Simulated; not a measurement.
**The substitutional impurity Al_Ca in CaO (Fm-3m) at charge +1**

How does the lattice of CaO (Fm-3m) respond to Al_Ca at charge +1, and which states lie at the filling edge? The model is a cell of 54 host atoms with 1 Ca taken out and 1 Al put in.

Calculated with an electronic-structure code; plane-wave PAW DFT, r2SCAN; relaxation and single points of a defect supercell at fixed charge in a uniform background.

### 1. The structure

The cell holds 54 atoms: 26 Ca, 27 O and 1 Al. Its edges and angles: a = 10.173 Å, b = 10.173 Å, c = 10.173 Å, α = 60.0°, β = 60.0°, γ = 60.0°. It derives from CaO (space group Fm-3m). Nearest the centre at fractional (0.667, 0.667, 0.333): Al51 at 0.00 Å, O28 at 2.40 Å, O44 at 2.40 Å, O32 at 2.40 Å, O34 at 2.40 Å, O46 at 2.40 Å, O50 at 2.40 Å, Ca21 at 3.39 Å. The cell carries charge +1.

As a file:

```xyz
54
Lattice="0.0000 7.1931 7.1931 7.1931 0.0000 7.1931 7.1931 7.1931 0.0000" Properties=species:S:1:pos:R:3 pbc="T T T"
Ca    0.0000    0.0000    0.0000
O     2.3977    2.3977    2.3977
Ca    2.3977    2.3977    0.0000
O     4.7954    4.7954    2.3977
Ca    4.7954    4.7954    0.0000
O     7.1931    7.1931    2.3977
Ca    2.3977    0.0000    2.3977
O     4.7954    2.3977    4.7954
Ca    4.7954    2.3977    2.3977
O     7.1931    4.7954    4.7954
Ca    7.1931    4.7954    2.3977
O     9.5908    7.1931    4.7954
Ca    4.7954    0.0000    4.7954
O     7.1931    2.3977    7.1931
Ca    7.1931    2.3977    4.7954
O     9.5908    4.7954    7.1931
Ca    9.5908    4.7954    4.7954
O    11.9885    7.1931    7.1931
Ca    0.0000    2.3977    2.3977
O     2.3977    4.7954    4.7954
Ca    2.3977    4.7954    2.3977
O     4.7954    7.1931    4.7954
Ca    4.7954    7.1931    2.3977
O     7.1931    9.5908    4.7954
Ca    2.3977    2.3977    4.7954
O     4.7954    4.7954    7.1931
Ca    4.7954    4.7954    4.7954
O     7.1931    7.1931    7.1931
Ca    7.1931    7.1931    4.7954
O     9.5908    9.5908    7.1931
Ca    4.7954    2.3977    7.1931
O     7.1931    4.7954    9.5908
Ca    7.1931    4.7954    7.1931
O     9.5908    7.1931    9.5908
Ca    9.5908    7.1931    7.1931
O    11.9885    9.5908    9.5908
Ca    0.0000    4.7954    4.7954
O     2.3977    7.1931    7.1931
Ca    2.3977    7.1931    4.7954
O     4.7954    9.5908    7.1931
Ca    4.7954    9.5908    4.7954
O     7.1931   11.9885    7.1931
Ca    2.3977    4.7954    7.1931
O     4.7954    7.1931    9.5908
Ca    4.7954    7.1931    7.1931
O     7.1931    9.5908    9.5908
Ca    7.1931    9.5908    7.1931
O     9.5908   11.9885    9.5908
Ca    4.7954    4.7954    9.5908
O     7.1931    7.1931   11.9885
Al    7.1931    7.1931    9.5908
O     9.5908    9.5908   11.9885
Ca    9.5908    9.5908    9.5908
O    11.9885   11.9885   11.9885
```

Known beforehand: the electronic dielectric constant, 3.85, and the static one, 16.67, computed on the host (DFPT, PBEsol, on the r2SCAN cell), and a cell off the functional's own equilibrium shifts the ionic part.

The cell's shortest repeat is 10.2 Å.

### 2. Relaxation, r2SCAN

Random displacements of about 0.05 Å break the site symmetry at the start, so that the relaxation can reach a distorted minimum if there is one. Forces are taken at one point at (¼, ¼, ¼). The cell holds 1 electron fewer than the neutral one, with a uniform background that keeps it neutral on the whole.

qp1.relax/input.yaml

```yaml
crystal:
  lattice:
    - [0.0, 2.39769239, 2.39769239]
    - [2.39769239, 0.0, 2.39769239]
    - [2.39769239, 2.39769239, 0.0]
  atoms:
    - { symbol: Ca, position: [0.0, 0.0, 0.0] }
    - { symbol: O, position: [0.5, 0.5, 0.5] }
  supercell: [3, 3, 3]
  defects: [{ substitution: { at: 50, symbol: Al } }]
total_charge: 1
basis:
  ecutwfc: 500
  xc_grid: 2
hamiltonian:
  xc: r2scan
  pseudopotentials: { kind: paw, paw: { folder: soft_1 } }
kpoints:
  mp_grid: { grid: [1, 1, 1], shift: [0.25, 0.25, 0.25] }
scf:
  occupations: { method: fixed }
  max_iter: 80
output:
  forces: true
  charged_corrections: { epsilon: 3.85, static_epsilon: 16.67 }
relax:
  f_tol: 0.02
  max_steps: 80
  random_displacement: { amplitude: 0.05, seed: 614 }
checkpoint:
  write: "../qp1.relax.run"
  compress: false
  write_wavefunctions: true
  write_every: 100000
```

Command:

```bash
> dft run input.yaml --threads 4 --pin off --max-ram 7536MiB --backend cpu --events-out ev --progress --plain --runs-dir out
```

Numbers of over 12 decimals in the logs are rounded to 6 here.

The program printed:

```text
[... repeated set-up lines and file paths are left out, and long positions are rounded to six places ...]
Engine: dft, aarch64-unknown-linux-gnu
Pseudopotentials: kind: paw
Pseudopotential: Ca, paw, valence charge 10, recommended cutoff 500 eV (meta_gga), soft_1/Ca.paw
Pseudopotential: O, paw, valence charge 6, recommended cutoff 500 eV (meta_gga), soft_1/O.paw
Pseudopotential: Al, paw, valence charge 3, recommended cutoff 500 eV (meta_gga), soft_1/Al.paw
Functional definition: r2SCAN
  parameter k0 = 0.174
  parameter k1 = 0.065
  parameter a1 = 4.9479
  exchange = r2scan_x(k0 = k0, k1 = k1, a1 = a1)
  correlation = r2scan_c
Crystal: 54 atoms, lattice volume = 744.345 Å³
Basis set: ecut = 500 eV, 18883 PW (Γ), exchange–correlation on 150×150×150 points (8 copies of the dense FFT grid, shifted against one another)
Bands: 266, of which v1, the nominal top of the filled ones, is band 212 counted from 1 (211 counted from 0)
Symmetry: 1 space group operations
k-points: 1
Non-local potential: Ca, projectors of the file, l = 0: 3, l = 1: 2, l = 2: 2
Non-local potential: O, projectors of the file, l = 0: 2, l = 1: 2, l = 2: 1
Non-local potential: Al, projectors of the file, l = 0: 2, l = 1: 2, l = 2: 1
PAW form: soft (Blöchl's): semilocal exchange-correlation on the pseudo side does not see the compensation charge
PAW frozen core: Ca, regenerated for the run's functional (the file was generated under x = pbe(κ = 0.804, μ = 0.219515), c = pbe(β = 0.066725))
PAW frozen core: O, regenerated for the run's functional (the file was generated under x = pbe(κ = 0.804, μ = 0.219515), c = pbe(β = 0.066725))
PAW frozen core: Al, regenerated for the run's functional (the file was generated under x = pbe(κ = 0.804, μ = 0.219515), c = pbe(β = 0.066725))
PAW one-centre angular grid: Ca, 302 points (default); XC on 160 Gauss nodes
PAW one-centre angular grid: O, 302 points (default); XC on 160 Gauss nodes
PAW one-centre angular grid: Al, 302 points (default); XC on 160 Gauss nodes
Initial density: superposition of atomic densities (chi_scale 0.1, normalization cell, long waves kept (reshape's long-wave potential 0.21 eV rms))
Initial wavefunctions: pseudopotential atomic-orbital guess
Functional: x = r2scan, c = r2scan; τ floored in thin density (d = 2e-4 eV/Å³)
SCF iter   1: F=—  HF=-63374.106879 eV  |F-HF|=—  |Δ(HF+E_count)|=         —  Δρ=8.63e-2  dr2=6.40e1  dr2_τ=1.29e0  ethr=3.10e-3  ⟨swp⟩=5.0  Hψ=812  notcnv=0  defer=54
preconditioner: auto → Resta (q_TF=auto, 2.484 Å⁻¹)  ε∞=3.1  [insulator: Δε(μ)=3.177 eV  Ē_g=18.277 eV  n_scr=180 (ndim 8)  ℏωp=26.3 eV  f_vac=0.000  ε∞_Penn≈3.1]
SCF iter   2: F=—  HF=-63364.825373 eV  |F-HF|=—  |Δ(HF+E_count)|=    9.28e0  Δρ=3.70e-2  dr2=1.36e1  dr2_τ=1.47e0  ethr=3.10e-3  ⟨swp⟩=10.0  Hψ=527  notcnv=0  defer=51
SCF iter   3: F=—  HF=-63363.735408 eV  |F-HF|=—  |Δ(HF+E_count)|=    1.09e0  Δρ=1.84e-2  dr2=2.58e0  dr2_τ=2.60e-1  ethr=3.10e-3  ⟨swp⟩=3.0  Hψ=395  notcnv=0  defer=50
SCF iter   4: F=—  HF=-63364.270109 eV  |F-HF|=—  |Δ(HF+E_count)|=   5.35e-1  Δρ=5.52e-3  dr2=1.78e-1  dr2_τ=1.47e-2  ethr=6.09e-4  ⟨swp⟩=6.0  Hψ=498  notcnv=0  defer=50
SCF iter   5: F=—  HF=-63364.334548 eV  |F-HF|=—  |Δ(HF+E_count)|=   6.44e-2  Δρ=1.50e-3  dr2=1.54e-2  dr2_τ=1.78e-3  ethr=4.20e-5  ⟨swp⟩=5.0  Hψ=332  notcnv=0  defer=52
SCF iter   6: F=—  HF=-63364.334208 eV  |F-HF|=—  |Δ(HF+E_count)|=   3.40e-4  Δρ=7.80e-4  dr2=3.89e-3  dr2_τ=4.33e-4  ethr=3.63e-6  ⟨swp⟩=3.0  Hψ=328  notcnv=0  defer=52
SCF iter   7: F=—  HF=-63364.335329 eV  |F-HF|=—  |Δ(HF+E_count)|=   1.12e-3  Δρ=1.47e-4  dr2=1.04e-4  dr2_τ=1.47e-5  ethr=9.17e-7  ⟨swp⟩=2.0  Hψ=376  notcnv=0  defer=52
SCF iter   8: F=—  HF=-63364.335389 eV  |F-HF|=—  |Δ(HF+E_count)|=   6.05e-5  Δρ=8.90e-5  dr2=4.44e-5  dr2_τ=5.46e-6  ethr=2.45e-8  ⟨swp⟩=2.0  Hψ=401  notcnv=0  defer=52
SCF iter   9: F=-63364.335381 eV  HF=-63364.335382 eV  |F-HF|=9.51e-7  |Δ(HF+E_count)|=   7.53e-6  Δρ=2.05e-5  dr2=2.21e-6  dr2_τ=3.06e-7  ethr=2.36e-9  ⟨swp⟩=2.0  Hψ=801  notcnv=0
SCF 1 converged in 9 iterations: F = -63364.335381 eV  dr2 = 2.21e-6
  greatest PAW one-centre occupation: 0.995 electrons in one spin orbital (limit 2), on the Ca atom at site 20 (counted from 0), in its partial waves of l = 0
relax step   1: F+E_penalty+E_count = -63364.33538086 eV  Δ(F+E_penalty+E_count) = +0.000e0 eV  max|allowed force component| = 2.440e0 eV/Å  Δτ_max = 0.0000 Å  (9 SCF iters, dr2 threshold 1.00e-5 eV, accepted)
[... the SCF cycles and remarks between the steps are left out from here to the last step ...]
relax step   2: F+E_penalty+E_count = -63366.22498439 eV  Δ(F+E_penalty+E_count) = -1.890e0 eV  max|allowed force component| = 1.055e0 eV/Å  Δτ_max = 0.1949 Å  (6 SCF iters, dr2 threshold 1.00e-4 eV, accepted)
relax step   3: F+E_penalty+E_count = -63366.79250483 eV  Δ(F+E_penalty+E_count) = -5.675e-1 eV  max|allowed force component| = 5.727e-1 eV/Å  Δτ_max = 0.1889 Å  (6 SCF iters, dr2 threshold 6.95e-5 eV, accepted)
relax step   4: F+E_penalty+E_count = -63366.96645791 eV  Δ(F+E_penalty+E_count) = -1.740e-1 eV  max|allowed force component| = 1.585e-1 eV/Å  Δτ_max = 0.0503 Å  (5 SCF iters, dr2 threshold 6.13e-5 eV, accepted)
relax step   5: F+E_penalty+E_count = -63366.99067585 eV  Δ(F+E_penalty+E_count) = -2.422e-2 eV  max|allowed force component| = 5.632e-2 eV/Å  Δτ_max = 0.0445 Å  (6 SCF iters, dr2 threshold 1.93e-6 eV, accepted)
SCF iter   1: F=—  HF=-63366.984584 eV  |F-HF|=—  |Δ(HF+E_count)|=         —  Δρ=7.57e-4  dr2=3.41e-3  dr2_τ=4.53e-2  ethr=8.80e-6  ⟨swp⟩=5.0  Hψ=551  notcnv=0  defer=52
SCF iter   2: F=—  HF=-63366.991102 eV  |F-HF|=—  |Δ(HF+E_count)|=   6.52e-3  Δρ=3.85e-4  dr2=1.04e-3  dr2_τ=8.66e-5  ethr=8.04e-7  ⟨swp⟩=2.0  Hψ=497  notcnv=0  defer=52
SCF iter   3: F=—  HF=-63366.990982 eV  |F-HF|=—  |Δ(HF+E_count)|=   1.20e-4  Δρ=1.84e-4  dr2=1.86e-4  dr2_τ=3.18e-5  ethr=2.45e-7  ⟨swp⟩=2.0  Hψ=405  notcnv=0  defer=51
SCF iter   4: F=—  HF=-63366.990975 eV  |F-HF|=—  |Δ(HF+E_count)|=   6.46e-6  Δρ=5.58e-5  dr2=1.43e-5  dr2_τ=3.34e-6  ethr=4.38e-8  ⟨swp⟩=2.0  Hψ=405  notcnv=0  defer=47
SCF iter   5: F=—  HF=-63366.992430 eV  |F-HF|=—  |Δ(HF+E_count)|=   1.45e-3  Δρ=1.68e-5  dr2=1.73e-6  dr2_τ=2.97e-7  ethr=3.37e-9  ⟨swp⟩=2.0  Hψ=405  notcnv=0  defer=47
SCF iter   6: F=—  HF=-63366.992431 eV  |F-HF|=—  |Δ(HF+E_count)|=   7.25e-7  Δρ=4.89e-6  dr2=1.06e-7  dr2_τ=1.47e-8  ethr=4.09e-10  ⟨swp⟩=2.0  Hψ=405  notcnv=0  defer=47
SCF iter   7: F=-63366.992431 eV  HF=-63366.992431 eV  |F-HF|=2.35e-8  |Δ(HF+E_count)|=   1.02e-7  Δρ=2.35e-6  dr2=3.18e-8  dr2_τ=3.54e-9  ethr=2.36e-11  ⟨swp⟩=4.0  Hψ=775  notcnv=0
SCF 6 converged in 7 iterations: F = -63366.992431 eV  dr2 = 3.18e-8
relax step   6: F+E_penalty+E_count = -63366.99243087 eV  Δ(F+E_penalty+E_count) = -1.755e-3 eV  max|allowed force component| = 4.682e-3 eV/Å  Δτ_max = 0.0165 Å  (7 SCF iters, accepted)
NSCF: frozen V_eff on 1 k-points
the band table was solved once a step of the walk had ended and its energy, with any forces and stress, was formed, with the checks that follow a solve (1226 applications of the Hamiltonian). They found nothing against the state; [...]
iter 1 solved again at ethr=7.57e-12 eV; its pass at ethr=3.10e-3 eV (dr2=3.21e-8 eV) is discarded
SCF iter   1: F=—  HF=-63366.992431 eV  |F-HF|=—  |Δ(HF+E_count)|=         —  Δρ=2.35e-6  dr2=3.17e-8  dr2_τ=3.53e-9  ethr=7.57e-12  ⟨swp⟩=1.0  Hψ=738  notcnv=0
SCF iter   2: F=-63366.992431 eV  HF=-63366.992431 eV  |F-HF|=5.24e-10  |Δ(HF+E_count)|=   5.38e-9  Δρ=6.21e-7  dr2=2.11e-9  dr2_τ=1.07e-9  ethr=7.49e-12  ⟨swp⟩=3.0  Hψ=590  notcnv=0
SCF 7 converged in 2 iterations: F = -63366.992431 eV  dr2 = 2.11e-9
NSCF: frozen V_eff on 1 k-points
the band table was solved once a step of the walk had ended and its energy, with any forces and stress, was formed, with the checks that follow a solve (872 applications of the Hamiltonian). They found nothing against the state; [...]
SCF converged after 2 iterations
Free energy (F): -63366.992431 eV
Harris-Foulkes:  -63366.992431 eV  (|F-HF|=5.24e-10)
Internal energy: -63366.992431 eV  (E = F + TS)
E sigma→0 (E₀):  -63366.992431 eV
Fermi energy:    7.245243 eV
--- Per-component energies (eV) ---
  E_band       = -2982.603176
  E_kinetic    = 11266.441250
  E_local      = -23674.063277  (includes V_loc(G=0)·N_el)
  E_nonlocal   = 3728.682589
  E_hartree    = 7892.969155
  E_xc         = -5300.502946
  E_vxc        = -7531.302450  (∫ρ·V_xc dr)
  E_paw        = -27566.721746  (= ΣΔE_a)
  E_vpaw       = -3021.569742  (= ΣTr[D̂ρ^β])
  E_aug_tail   = 0.007247  (compensation charges beyond the density's cutoff)
  E_vtau       = 463.263660  (kinetic-family band-sum trace: ∫τ·v_τ [+ j·A + Jᵃ·Aᵃ] dr)
  E_ewald      = -29707.144880
  E_core_change = -6.659822  (= ΣΔE_core)
  E_smearing   = -0.000000  (= −TS)
  E_closure    = 0.000000  (closes the sum)
  E_deformation_potential = 19.070967  (in the stress; not in F)
  Σ components = -63366.992431   (vs F -63366.992431, Δ=0.00e0)
--- Forces (eV/Å), atoms counted from 1 ---
  atom   1  Ca    -0.00238550     0.00084809    -0.00285895
  atom   2  O     -0.00262350    -0.00165633    -0.00032189
  [... 25 atoms left out ...]
  atom  28  O      0.00022273    -0.00096628    -0.00353225
  [... 3 atoms left out ...]
  atom  32  O      0.00179225    -0.00400829    -0.00135696
  atom  33  Ca    -0.00282692    -0.00007301    -0.00022158
  atom  34  O      0.00199927    -0.00244125    -0.00128752
  atom  35  Ca    -0.00023428     0.00129551    -0.00043754
  [... 8 atoms left out ...]
  atom  44  O      0.00006064     0.00357065     0.00147709
  atom  45  Ca    -0.00231762    -0.00078357    -0.00128293
  atom  46  O     -0.00232082     0.00351916     0.00088396
  [... 3 atoms left out ...]
  atom  50  O     -0.00177547     0.00070447     0.00201871
  atom  51  Al     0.00013017    -0.00063560    -0.00208439
  [... 3 atoms left out ...]
  max |Σ_I F_I| component: 7.40e-2 eV/Å
--- Charged-cell corrections in eV (Makov–Payne, q = +1.000 e, ε = 16.670) ---
  F (periodic)     = -63366.992431  (uncorrected; the corrections below are reported, never added to it)
  E_corr1          = +0.137647  (monopole, q²α_M/2εL)
  F Makov-Payne    = -63366.854784  (F + E_corr1; no measured alignment; for a localised charge, not one spread in a band: unchecked)
  no potential alignment in this run, which stands beside a crystal: run the host's input off dft write-host-input, and read the two finished runs by dft place-levels (neither reads a slab, a wire or a sheet, whose cell leaves a vacuum)
--- Band table (eV) ---
  k-point 0: bands = ["-31.9864", "-31.9492", "-31.9483", "-31.9473", [... 258 left out ...] "15.6416", "15.6426", "15.6824", "15.7232"]
--- Relaxed structure (6 steps of the walk, 6 accepted, 0 SCFs on fresh bases) ---
  F+E_penalty+E_count = -63366.99243087 eV   max|allowed force component| = 4.682e-3 eV/Å
  atoms:
    - { symbol: Ca, position: [0.001879, 0.000534, -0.002016] }
    - { symbol: O, position: [0.167401, 0.165955, 0.164189] }
    [... 25 atoms left out ...]
    - { symbol: O, position: [0.522498, 0.521150, 0.477510] }
    [... 3 atoms left out ...]
    - { symbol: O, position: [0.522674, 0.810726, 0.187921] }
    - { symbol: Ca, position: [0.337418, 0.665954, 0.332575] }
    - { symbol: O, position: [0.522347, 0.810940, 0.477564] }
    - { symbol: Ca, position: [0.337350, 0.666004, 0.662568] }
    [... 8 atoms left out ...]
    - { symbol: O, position: [0.812449, 0.520915, 0.187495] }
    - { symbol: Ca, position: [0.667338, 0.336075, 0.332551] }
    - { symbol: O, position: [0.811974, 0.521282, 0.477277] }
    [... 3 atoms left out ...]
    - { symbol: O, position: [0.812145, 0.810841, 0.187724] }
    - { symbol: Al, position: [0.667272, 0.666107, 0.332697] }
    [... 3 atoms left out ...]
```

Elapsed: 1.8 min, on 4 threads of Arm Neoverse V1, shared host; peak memory 1.9 GiB.

The steps of the relaxation:

```tsv
step	energy less that of the first step (eV)	largest force component (eV/Å)
1	0.0000	2.4402
2	-1.8896	1.0547
3	-2.4571	0.5727
4	-2.6311	0.1585
5	-2.6553	0.0563
6	-2.6571	0.0047
```

The atoms that moved most (Å, from the sites as typed, ahead of the random displacement, the mean shift of all atoms taken out):

```tsv
atom	dx	dy	dz	length
O46	0.000	-0.317	0.000	0.317
O32	0.000	0.316	0.001	0.316
O28	0.001	0.001	0.314	0.314
O50	0.000	0.000	-0.314	0.314
O34	-0.312	0.000	0.000	0.312
O44	0.310	0.000	0.000	0.310
Ca45	0.024	0.000	0.025	0.035
Ca49	0.024	0.025	0.000	0.035
```

The largest force component ends at 0.0047 eV/Å, within the tolerance of 0.02 eV/Å. The energy fell by 2.66 eV, counted from the randomly displaced start.

Neighbours of Al51 at the end:

```tsv
atom	distance (Å)
O46	2.081
O32	2.081
O50	2.083
O34	2.084
O28	2.084
O44	2.089
Ca39	3.355
Ca53	3.356
Ca35	3.356
Ca21	3.356
Ca15	3.356
Ca37	3.356
Ca47	3.356
Ca33	3.357
Ca13	3.357
Ca9	3.357
```

(Part 1 of 2 ends here.)

[Logs are printed without paths, hosts, clocks, repeated set-up lines and the standing remarks that a program may print on its own settings, such as how far it seeks lower states.]

[Hosts, paths, dates, database ids (printed as entryN), source tags and the programs' standing remarks are cut or masked in the printed files.]

[A defect's name tells the site on which it was built; relaxed atoms can leave that site.]

[For some hosts the program warned that the k-mesh of the response run may be too coarse for force constants and the static dielectric constant; such warnings are not shown here.]
